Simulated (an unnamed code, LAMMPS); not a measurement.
# Relaxing Zn2+ FSI- in a fluorinated ether (TTE) and diethyl carbonate and ethyl methyl carbonate, from a frame at 300 K (100 atoms)

Wanted: the relaxed structure of Zn2+ FSI- in a fluorinated ether (TTE) and diethyl carbonate and ethyl methyl carbonate, from a frame at 300 K (100 atoms) and its electronic structure.

Method: Kohn-Sham DFT, PBE+D3(BJ), PAW (set soft_2), plane waves, in the unnamed code.

Report form: the programs' logs are mostly left out.

## (1) Starting point

The cell holds 100 atoms: 12 F, 22 C, 21 O, 38 H, 2 N, 4 S and 1 Zn. Cell: a = 10.849 Å, b = 10.849 Å, c = 10.849 Å, α = 90.0°, β = 90.0°, γ = 90.0°. 1 a fluorinated ether (TTE), 1 diethyl carbonate, 3 ethyl methyl carbonate, 1 Zn2+, 2 FSI- placed at random, at 1.42 g/cm³; overlaps pushed apart, then 10 ps at 550 K with divalent ions of Li, Roberts, Chakravorty and Merz (J. Chem. Theory Comput. 9, 2733 (2013)); MMFF94 bonds, angles, torsions, charges and radii (Halgren, J. Comput. Chem. 17, 490 (1996)) in harmonic and 12-6 forms; charges of ions scaled by 0.8. Snapshot after 30 ps at 300 K and fixed volume.

What the set-up can't give: The network of contacts between molecules at the start is that of the classical potential that made the cell. Sampling is at Γ alone, for a cell whose shortest periodic width is 11 Å.

## (2) The classical run that made the cell

A classical potential makes the cell.

This step: classical MD, divalent ions of Li, Roberts, Chakravorty and Merz (J. Chem. Theory Comput. 9, 2733 (2013)); MMFF94 bonds, angles, torsions, charges and radii (Halgren, J. Comput. Chem. 17, 490 (1996)) in harmonic and 12-6 forms; charges of ions scaled by 0.8 (LAMMPS 22 Jul 2025 - Update 4).

The input, in.lmp:

```
# Zn2+ FSI- in a fluorinated ether (TTE) and diethyl carbonate and ethyl methyl carbonate
units real
atom_style full
boundary p p p
bond_style harmonic
angle_style harmonic
dihedral_style opls
improper_style harmonic
special_bonds lj 0 0 0.5 coul 0 0 0.75
read_data data.lmp
neigh_modify delay 0 every 1 check yes one 4000
comm_modify cutoff 12.0
timestep 0.5
thermo_style custom step time temp pe press density
thermo_modify norm yes
# push overlapping molecules apart
pair_style soft 2.6
pair_coeff * * 0.0
variable a equal ramp(1,60)
fix ad all adapt 1 pair soft a * * v_a
velocity all create 550 593083 mom yes dist gaussian
fix lim all nve/limit 0.03
fix lan all langevin 550 550 50 593084 zero yes
thermo 1000
run 3000 post no
unfix ad
pair_style lj/cut/coul/long 9.0
pair_modify mix arithmetic tail yes
pair_coeff 1 1 0.0801 2.5590   # F
pair_coeff 2 2 0.0678 3.3680   # C
pair_coeff 3 3 0.0763 3.0430   # O
pair_coeff 4 4 0.0216 2.5400   # H
pair_coeff 5 5 0.0678 3.4070   # C
pair_coeff 6 6 0.0763 2.9870   # O
# [... 22 lines left out ...]
compute msd all msd com yes
thermo 7500
fix md all nvt temp 300 300 100
run 30000 post no
print "== T300: mean square displacement over the hold $(c_msd[4]:%.2f) A^2"
unfix md
uncompute msd
write_dump all custom T300.dump id type xs ys zs modify sort id
```

Run with:

```sh
$ lmp -in in.lmp -log none -nocite
```

The input also reads data.lmp (atoms, bonds and types; not printed here).

## (3) Single point at the start

The forces at the start show how far the geometry lies from a minimum of this functional.

The input, input.yaml:

```yaml
crystal:
  lattice:
    - [10.84907, 0.0, 0.0]
    - [0.0, 10.84907, 0.0]
    - [0.0, 0.0, 10.84907]
  atoms:
    - { symbol: F, position: [0.03863, 0.31554, 0.93179] }
    - { symbol: C, position: [0.94282, 0.241, 0.96736] }
    - { symbol: F, position: [0.97058, 0.21597, 0.08394] }
    - { symbol: C, position: [0.94326, 0.11984, 0.88916] }
    - { symbol: F, position: [0.05826, 0.06534, 0.90901] }
    - { symbol: F, position: [0.93424, 0.13867, 0.76944] }
    - { symbol: O, position: [0.84725, 0.04318, 0.93115] }
    - { symbol: C, position: [0.86445, 0.92554, 0.8815] }
    - { symbol: C, position: [0.75052, 0.85245, 0.903] }
    - { symbol: F, position: [0.65447, 0.898, 0.83869] }
    - { symbol: F, position: [0.76941, 0.73753, 0.86553] }
    - { symbol: C, position: [0.71643, 0.86067, 0.04059] }
    - { symbol: F, position: [0.6025, 0.80774, 0.06684] }
    - { symbol: F, position: [0.71632, 0.97424, 0.09722] }
    - { symbol: H, position: [0.85586, 0.28991, 0.96762] }
    - { symbol: H, position: [0.93619, 0.86928, 0.93586] }
    - { symbol: H, position: [0.88327, 0.93088, 0.77823] }
    - { symbol: H, position: [0.77754, 0.80965, 0.09125] }
    - { symbol: C, position: [0.71111, 0.1859, 0.39234] }
    - { symbol: C, position: [0.67236, 0.09507, 0.49404] }
    - { symbol: O, position: [0.71026, 0.14725, 0.60637] }
    - { symbol: C, position: [0.64109, 0.23333, 0.65318] }
    - { symbol: O, position: [0.54391, 0.27333, 0.60761] }
    - { symbol: O, position: [0.70357, 0.27745, 0.75018] }
    - { symbol: C, position: [0.64282, 0.3802, 0.80604] }
    - { symbol: C, position: [0.57219, 0.33466, 0.91756] }
    - { symbol: H, position: [0.6827, 0.28165, 0.41581] }
    - { symbol: H, position: [0.67725, 0.1676, 0.29769] }
    - { symbol: H, position: [0.81212, 0.20104, 0.38344] }
    - { symbol: H, position: [0.70991, 0.00753, 0.47672] }
    - { symbol: H, position: [0.5709, 0.08695, 0.49463] }
    - { symbol: H, position: [0.71304, 0.44938, 0.84254] }
    - { symbol: H, position: [0.58305, 0.42606, 0.74482] }
    - { symbol: H, position: [0.50461, 0.26168, 0.88638] }
    - { symbol: H, position: [0.52246, 0.40938, 0.96285] }
    - { symbol: H, position: [0.63147, 0.28901, 0.98008] }
    - { symbol: C, position: [0.2364, 0.72268, 0.93063] }
    - { symbol: C, position: [0.19237, 0.67592, 0.05147] }
    - { symbol: O, position: [0.25799, 0.56197, 0.05984] }
    - { symbol: C, position: [0.29298, 0.53035, 0.1722] }
    - { symbol: O, position: [0.27655, 0.58719, 0.26853] }
    - { symbol: O, position: [0.36748, 0.42941, 0.16377] }
    - { symbol: C, position: [0.40815, 0.37058, 0.27451] }
    - { symbol: H, position: [0.20779, 0.66776, 0.85709] }
    - { symbol: H, position: [0.33148, 0.73191, 0.923] }
    - { symbol: H, position: [0.18958, 0.80683, 0.91319] }
    - { symbol: H, position: [0.09846, 0.65607, 0.03985] }
    - { symbol: H, position: [0.20393, 0.74201, 0.12182] }
    - { symbol: H, position: [0.49257, 0.32642, 0.24642] }
    - { symbol: H, position: [0.41243, 0.42868, 0.36031] }
    - { symbol: H, position: [0.34856, 0.2954, 0.29486] }
    - { symbol: C, position: [0.28964, 0.05423, 0.67678] }
    - { symbol: C, position: [0.26095, 0.92186, 0.63482] }
    - { symbol: O, position: [0.15047, 0.88388, 0.68942] }
    - { symbol: C, position: [0.08876, 0.78686, 0.62977] }
    - { symbol: O, position: [0.13493, 0.72892, 0.54054] }
    - { symbol: O, position: [0.97511, 0.76595, 0.67518] }
    - { symbol: C, position: [0.9092, 0.67315, 0.60404] }
    - { symbol: H, position: [0.28444, 0.04876, 0.77502] }
    - { symbol: H, position: [0.21413, 0.12107, 0.64574] }
    - { symbol: H, position: [0.38244, 0.08681, 0.64332] }
    - { symbol: H, position: [0.33828, 0.86188, 0.65874] }
    - { symbol: H, position: [0.25038, 0.92475, 0.53705] }
    - { symbol: H, position: [0.8914, 0.70443, 0.51069] }
    - { symbol: H, position: [0.96321, 0.58955, 0.5956] }
    - { symbol: H, position: [0.8258, 0.65162, 0.65411] }
    - { symbol: C, position: [0.61383, 0.75228, 0.41102] }
    - { symbol: C, position: [0.54104, 0.78754, 0.52943] }
    - { symbol: O, position: [0.51739, 0.68019, 0.60546] }
    - { symbol: C, position: [0.4133, 0.61832, 0.59233] }
    - { symbol: O, position: [0.33717, 0.63326, 0.51029] }
    - { symbol: O, position: [0.40943, 0.54111, 0.68553] }
    - { symbol: C, position: [0.30866, 0.45931, 0.67265] }
    - { symbol: H, position: [0.58959, 0.65663, 0.3868] }
    - { symbol: H, position: [0.71586, 0.75841, 0.41569] }
    - { symbol: H, position: [0.59304, 0.80878, 0.33055] }
    - { symbol: H, position: [0.45314, 0.82394, 0.49622] }
    - { symbol: H, position: [0.58748, 0.85582, 0.57886] }
    [... 16 atom lines left out ...]
    - { symbol: F, position: [0.8553, 0.56368, 0.35403] }
    - { symbol: S, position: [0.04485, 0.4077, 0.38794] }
    - { symbol: O, position: [0.14141, 0.49314, 0.43331] }
    - { symbol: O, position: [0.95244, 0.37398, 0.47433] }
    - { symbol: F, position: [0.11196, 0.27977, 0.36536] }
    - { symbol: Zn, position: [0.19413, 0.66507, 0.40352] }
kpoints:
  mp_grid: { grid: [1, 1, 1] }
hamiltonian:
  xc: pbe
  dispersion: d3bj
scf:
  occupations: { method: gaussian, width: 0.05 }
output:
  forces: true
  stress: true
  populations: intrinsic
  dos:
    method: { smearing: { sigma: 0.08 } }
    de: 0.1
    projected: { site_lists: { C: [C], F: [F], H: [H], "N": ["N"], O: [O] } }
  eigenvalues: true
```

Run with:

```sh
$ dft run input.yaml --threads 4 --pin off --max-ram 8192MiB --backend cpu --events-out ev --progress --plain --runs-dir out
```

The job ended after 16 s (4 threads of Arm Neoverse V2, shared host; peak memory 1.5 GiB).

The run gave:

```
free energy                                      : -35420.9895 eV
free energy per atom                             : -354.2099 eV/atom
SCF cycles                                       : 11
pressure                                         : 2.65 GPa
r.m.s. force component                           : 1.103 eV/Å
longest force                                    : 6.019 eV/Å
Fermi energy                                     : 1.142 eV
gap (highest filled to lowest empty level) : 4.29 eV
```

The r.m.s. force component of 1.1 eV/Å and the pressure of 2.6 GPa set the starting point.

Neighbours are counted within 1.34 Å (H-C), 1.85 Å (C-C), 1.73 Å (C-O), 1.62 Å (C-F), 1.88 Å (O-S), 2.48 Å (O-Zn), 1.98 Å (F-S), 2.02 Å (S-N).

Length of the force by element and coordination:

| element | coordination | atoms | mean length of the force (eV/Å) | spread | least | most |
| --- | --- | --- | --- | --- | --- | --- |
| C | all | 22 | 1.88 | 0.801 | 0.328 | 3.28 |
| C | 3 | 4 | 1.80 | 0.243 | 1.52 | 2.08 |
| C | 4 | 18 | 1.90 | 0.876 | 0.328 | 3.28 |
| F | all | 12 | 1.10 | 0.319 | 0.538 | 1.57 |
| H | all | 38 | 1.12 | 0.680 | 0.156 | 3.11 |
| N | all | 2 | 2.11 | 0.854 | 1.26 | 2.97 |
| O | all | 21 | 1.91 | 1.20 | 0.199 | 6.02 |
| O | 1 | 6 | 1.44 | 0.274 | 1.07 | 1.81 |
| O | 2 | 15 | 2.10 | 1.37 | 0.199 | 6.02 |
| S | all | 4 | 4.00 | 1.19 | 2.43 | 5.77 |
| Zn | all | 1 | 2.25 | 0 | 2.25 | 2.25 |

## (4) Cell and atoms relaxed

Cell and atoms are freed together, to release stress as well as forces.

input.yaml, the sections that differ from step 3:

```yaml
output:
  forces: true
relax:
  f_tol: 0.03
  max_steps: 200
  cell: {}
# crystal, kpoints, hamiltonian, scf: as in step 3
```

Run time: 11 min. Hardware: 4 threads; peak memory 1.5 GiB; 40 min of CPU time.

Step by step (22 of 73):

| step | energy less that of the first step (eV) | largest force component (eV/Å) | pressure (GPa) | volume (Å³) |
| --- | --- | --- | --- | --- |
| 1 | 0.0000 | 5.0041 | 2.65 | 1276.96 |
| 4 | -5.5399 | 0.9766 | -0.40 | 1266.74 |
| 8 | -6.0345 | 0.2009 | -0.13 | 1228.62 |
| 11 | -6.1112 | 0.1974 | -0.01 | 1227.53 |
| 15 | -6.1588 | 0.2197 | -0.07 | 1225.22 |
| 18 | -6.1844 | 0.2931 | -0.19 | 1225.34 |
| 22 | -6.2123 | 0.3695 | -0.13 | 1226.74 |
| 25 | -6.2318 | 0.1901 | -0.05 | 1225.42 |
| 28 | -6.2436 | 0.0354 | 0.02 | 1224.59 |
| 32 | -6.2619 | 0.0668 | -0.10 | 1221.68 |
| 35 | -6.2637 | 0.0915 | 0.03 | 1222.84 |
| 39 | -6.2674 | 0.0433 | -0.04 | 1223.16 |
| 42 | -6.2709 | 0.0374 | 0.00 | 1222.62 |
| 46 | -6.2728 | 0.0308 | 0.01 | 1222.43 |
| 49* | -6.1697 | 0.0250 | -0.19 | 1222.06 |
| 52 | -6.3091 | 0.0711 | 0.04 | 1186.16 |
| 56 | -6.3210 | 0.0274 | -0.02 | 1184.33 |
| 59 | -6.3087 | 0.1335 | 0.06 | 1162.26 |
| 63 | -6.3101 | 0.0255 | -0.02 | 1163.74 |
| 66 | -6.2815 | 0.1050 | -0.09 | 1158.60 |
| 70* | -6.2734 | 0.0265 | -0.01 | 1155.18 |
| 73* | -6.2749 | 0.0246 | 0.01 | 1152.73 |

Relaxation steps marked * repeat the geometry before them on a plane-wave basis chosen anew for their cell, so energy and pressure can jump there. Other such steps can lie between the rows shown. Relaxation step 27 was tried and not accepted.

| cell as run | before | after | change |
| --- | --- | --- | --- |
| a (Å) | 10.849 | 10.355 | -4.5 % |
| b (Å) | 10.849 | 10.850 | +0.0 % |
| c (Å) | 10.849 | 10.348 | -4.6 % |
| α (°) | 90.00 | 87.33 | -3.0 % |
| β (°) | 90.00 | 96.38 | +7.1 % |
| γ (°) | 90.00 | 93.13 | +3.5 % |
| volume (Å³/atom) | 12.77 | 11.53 | -9.7 % |

The atoms that moved most (Å, as changes of fractional coordinates times the final cell):

| atom | dx | dy | dz | length |
| --- | --- | --- | --- | --- |
| H49 | -1.296 | -1.290 | 0.428 | 1.878 |
| F99 | -1.248 | -0.059 | 1.148 | 1.696 |
| F95 | -0.582 | -0.010 | -1.537 | 1.644 |
| H48 | 1.555 | -0.200 | -0.297 | 1.595 |
| H75 | -0.249 | -1.529 | 0.012 | 1.549 |
| F11 | -0.889 | 0.965 | -0.411 | 1.375 |
| O94 | 0.830 | -0.866 | -0.669 | 1.373 |
| H51 | -1.346 | -0.178 | 0.181 | 1.370 |

The relaxation changed the energy by -62.7 meV/atom, and atoms moved by 0.82 Å r.m.s., 1.9 Å at most.

## (5) Local order after relaxation

Bonds before and after, by the cutoffs listed below:

| pair | bonds before | bonds after | mean before (Å) | mean after (Å) | spread before (Å) | spread after (Å) |
| --- | --- | --- | --- | --- | --- | --- |
| H-C | 38 | 38 | 1.087 | 1.095 | 0.034 | 0.002 |
| C-C | 8 | 8 | 1.528 | 1.522 | 0.028 | 0.016 |
| C-O | 22 | 22 | 1.359 | 1.363 | 0.072 | 0.084 |
| C-F | 8 | 8 | 1.358 | 1.369 | 0.029 | 0.006 |
| O-S | 8 | 8 | 1.458 | 1.450 | 0.019 | 0.016 |
| O-Zn | 6 | 6 | 1.943 | 2.103 | 0.096 | 0.042 |
| F-S | 4 | 4 | 1.583 | 1.594 | 0.014 | 0.013 |
| S-N | 4 | 4 | 1.561 | 1.583 | 0.030 | 0.021 |

Density 1.57 g/cm³, 11.53 Å³ an atom.

Pair distribution functions g(r), in bins of 0.2 Å:

| r (Å) | total | H-H | H-C | H-O | H-F | H-S | H-N |
| --- | --- | --- | --- | --- | --- | --- | --- |
| 1.00 | 3.02 | 0.00 | 18.05 | 0.00 | 0.00 | 0.00 | 0.00 |
| 1.20 | 0.24 | 0.00 | 0.00 | 0.00 | 0.00 | 0.00 | 0.00 |
| 1.40 | 1.59 | 0.00 | 0.00 | 0.00 | 0.00 | 0.00 | 0.00 |
| 1.60 | 0.60 | 0.00 | 0.00 | 0.00 | 0.00 | 0.00 | 0.00 |
| 1.80 | 0.87 | 6.02 | 0.00 | 0.00 | 0.00 | 0.00 | 0.00 |
| 2.00 | 0.55 | 0.00 | 0.00 | 2.58 | 0.98 | 0.00 | 0.00 |
| 2.20 | 1.04 | 0.12 | 3.39 | 0.25 | 0.00 | 0.00 | 0.00 |
| 2.40 | 1.01 | 1.06 | 0.18 | 0.97 | 0.17 | 0.00 | 0.00 |
| 2.60 | 1.11 | 2.21 | 0.80 | 2.09 | 1.48 | 0.00 | 0.00 |
| 2.80 | 0.75 | 0.55 | 0.41 | 1.48 | 1.03 | 0.36 | 1.49 |
| 3.00 | 0.76 | 1.44 | 0.73 | 0.51 | 0.89 | 0.32 | 0.66 |
| 3.20 | 0.91 | 0.50 | 1.18 | 0.85 | 1.06 | 1.78 | 1.17 |
| 3.40 | 0.87 | 0.94 | 0.80 | 0.85 | 1.06 | 0.52 | 0.52 |
| 3.60 | 0.78 | 0.34 | 0.59 | 1.07 | 0.70 | 0.70 | 0.45 |
| 3.80 | 0.99 | 0.53 | 1.13 | 1.19 | 0.56 | 1.90 | 0.43 |
| 4.00 | 1.04 | 0.87 | 1.00 | 0.90 | 1.31 | 1.12 | 1.11 |
| 4.20 | 1.10 | 0.97 | 0.82 | 1.27 | 1.02 | 1.54 | 1.03 |
| 4.40 | 1.01 | 1.05 | 0.62 | 1.04 | 1.20 | 1.40 | 2.46 |
| 4.60 | 0.95 | 1.02 | 1.01 | 1.06 | 1.05 | 0.99 | 1.14 |
| 4.80 | 1.12 | 1.21 | 1.15 | 1.08 | 1.67 | 0.92 | 0.79 |
| 5.00 | 1.26 | 0.90 | 1.61 | 1.33 | 1.17 | 1.19 | 1.47 |

Bonds by pair of elements; cutoffs follow the first minimum of g(r), held within bounds set by covalent radii, and pairs that aren't listed don't count as bonded:

| pair A-B | cutoff (Å) | bonds | mean length (Å) | spread (Å) | shortest (Å) | B about A | A about B |
| --- | --- | --- | --- | --- | --- | --- | --- |
| H-C | 1.34 | 38 | 1.09 | 0.002 | 1.09 | 1 | 1.73 |
| C-C | 1.85 | 8 | 1.52 | 0.016 | 1.50 | 0.727 | 0.727 |
| C-O | 1.73 | 22 | 1.36 | 0.084 | 1.22 | 1 | 1.05 |
| C-F | 1.62 | 8 | 1.37 | 0.006 | 1.36 | 0.364 | 0.667 |
| O-S | 1.88 | 8 | 1.45 | 0.016 | 1.43 | 0.381 | 2 |
| O-Zn | 2.5 | 6 | 2.10 | 0.042 | 2.04 | 0.286 | 6 |
| F-S | 1.98 | 4 | 1.59 | 0.013 | 1.57 | 0.333 | 1 |
| S-N | 2.02 | 4 | 1.58 | 0.021 | 1.55 | 1 | 2 |

How many atoms have how many bonded neighbours:

| element | mean | 1 | 2 | 3 | 4 | 6 |
| --- | --- | --- | --- | --- | --- | --- |
| C | 3.82 | 0 | 0 | 4 | 18 | 0 |
| F | 1 | 12 | 0 | 0 | 0 | 0 |
| H | 1 | 38 | 0 | 0 | 0 | 0 |
| N | 2 | 0 | 2 | 0 | 0 | 0 |
| O | 1.71 | 6 | 15 | 0 | 0 | 0 |
| S | 4 | 0 | 0 | 0 | 4 | 0 |
| Zn | 6 | 0 | 0 | 0 | 0 | 1 |

Bond angles, per cent of each kind in bins of 5°:

| angle (°) | H-C-H | C-C-H | H-C-O | O-Zn-O | O-C-O |
| --- | --- | --- | --- | --- | --- |
| 80–85 | 0.0 | 0.0 | 0.0 | 13.3 | 0.0 |
| 85–90 | 0.0 | 0.0 | 0.0 | 33.3 | 0.0 |
| 90–95 | 0.0 | 0.0 | 0.0 | 20.0 | 0.0 |
| 95–100 | 0.0 | 0.0 | 0.0 | 6.7 | 0.0 |
| 100–105 | 0.0 | 0.0 | 19.0 | 6.7 | 0.0 |
| 105–110 | 70.0 | 24.1 | 57.1 | 0.0 | 33.3 |
| 110–115 | 30.0 | 75.9 | 23.8 | 0.0 | 0.0 |
| 115–120 | 0.0 | 0.0 | 0.0 | 0.0 | 0.0 |
| 120–125 | 0.0 | 0.0 | 0.0 | 0.0 | 16.7 |
| 125–130 | 0.0 | 0.0 | 0.0 | 0.0 | 50.0 |
| 130–135 | 0.0 | 0.0 | 0.0 | 0.0 | 0.0 |
| 135–140 | 0.0 | 0.0 | 0.0 | 0.0 | 0.0 |
| 140–145 | 0.0 | 0.0 | 0.0 | 0.0 | 0.0 |
| 145–150 | 0.0 | 0.0 | 0.0 | 0.0 | 0.0 |
| 150–155 | 0.0 | 0.0 | 0.0 | 0.0 | 0.0 |
| 155–160 | 0.0 | 0.0 | 0.0 | 0.0 | 0.0 |
| 160–165 | 0.0 | 0.0 | 0.0 | 0.0 | 0.0 |
| 165–170 | 0.0 | 0.0 | 0.0 | 6.7 | 0.0 |
| 170–175 | 0.0 | 0.0 | 0.0 | 13.3 | 0.0 |

Bond angles (no mean is given where the spread exceeds 20°):

| angle | count | mean (°) | spread (°) |
| --- | --- | --- | --- |
| H-C-H | 30 | 109 | 1 |
| C-C-H | 29 | 111 | 1.4 |
| H-C-O | 21 | 108 | 2.5 |
| O-Zn-O | 15 | - | - |
| O-C-O | 12 | 120 | 7.9 |

Bond length by coordination (bonds to H left out):

| element | coordination | atoms | mean bond length (Å) |
| --- | --- | --- | --- |
| C | 3 | 4 | 1.30 |
| C | 4 | 18 | 1.46 |
| O | 1 | 6 | 1.40 |
| O | 2 | 15 | 1.53 |

Rings of the network by King's shortest-path rule, up to 12 atoms, one path for each pair of neighbours; H, halogens, alkali and alkaline-earth atoms are left out, and the last column divides by all other atoms, bonded or not:

| ring size (atoms) | rings | per network atom |
| --- | --- | --- |
| 6 | 1 | 0.02 |

With the cutoffs above, 82 % of C atoms have 4, all F atoms have 1, all H atoms have 1 and all N atoms have 2 bonded neighbours. The H-C-H angle averages 109° with a spread of 1.0°. All rings counted have 6 atoms.

(Part 1 of 2 ends here.)

[Logs are printed without paths, hosts, clocks, repeated set-up lines and the standing remarks that a program may print on its own settings, such as how far it seeks lower states.]

[Hosts, paths, dates, database ids (printed as entryN), source tags and the programs' standing remarks are cut or masked in the printed files.]

[The MMFF94 radii named for the starting cell were scaled by 0.96; in molecules described by MMFF94, hydrogen bound to N, O or S took a small fixed 12-6 site in their place.]
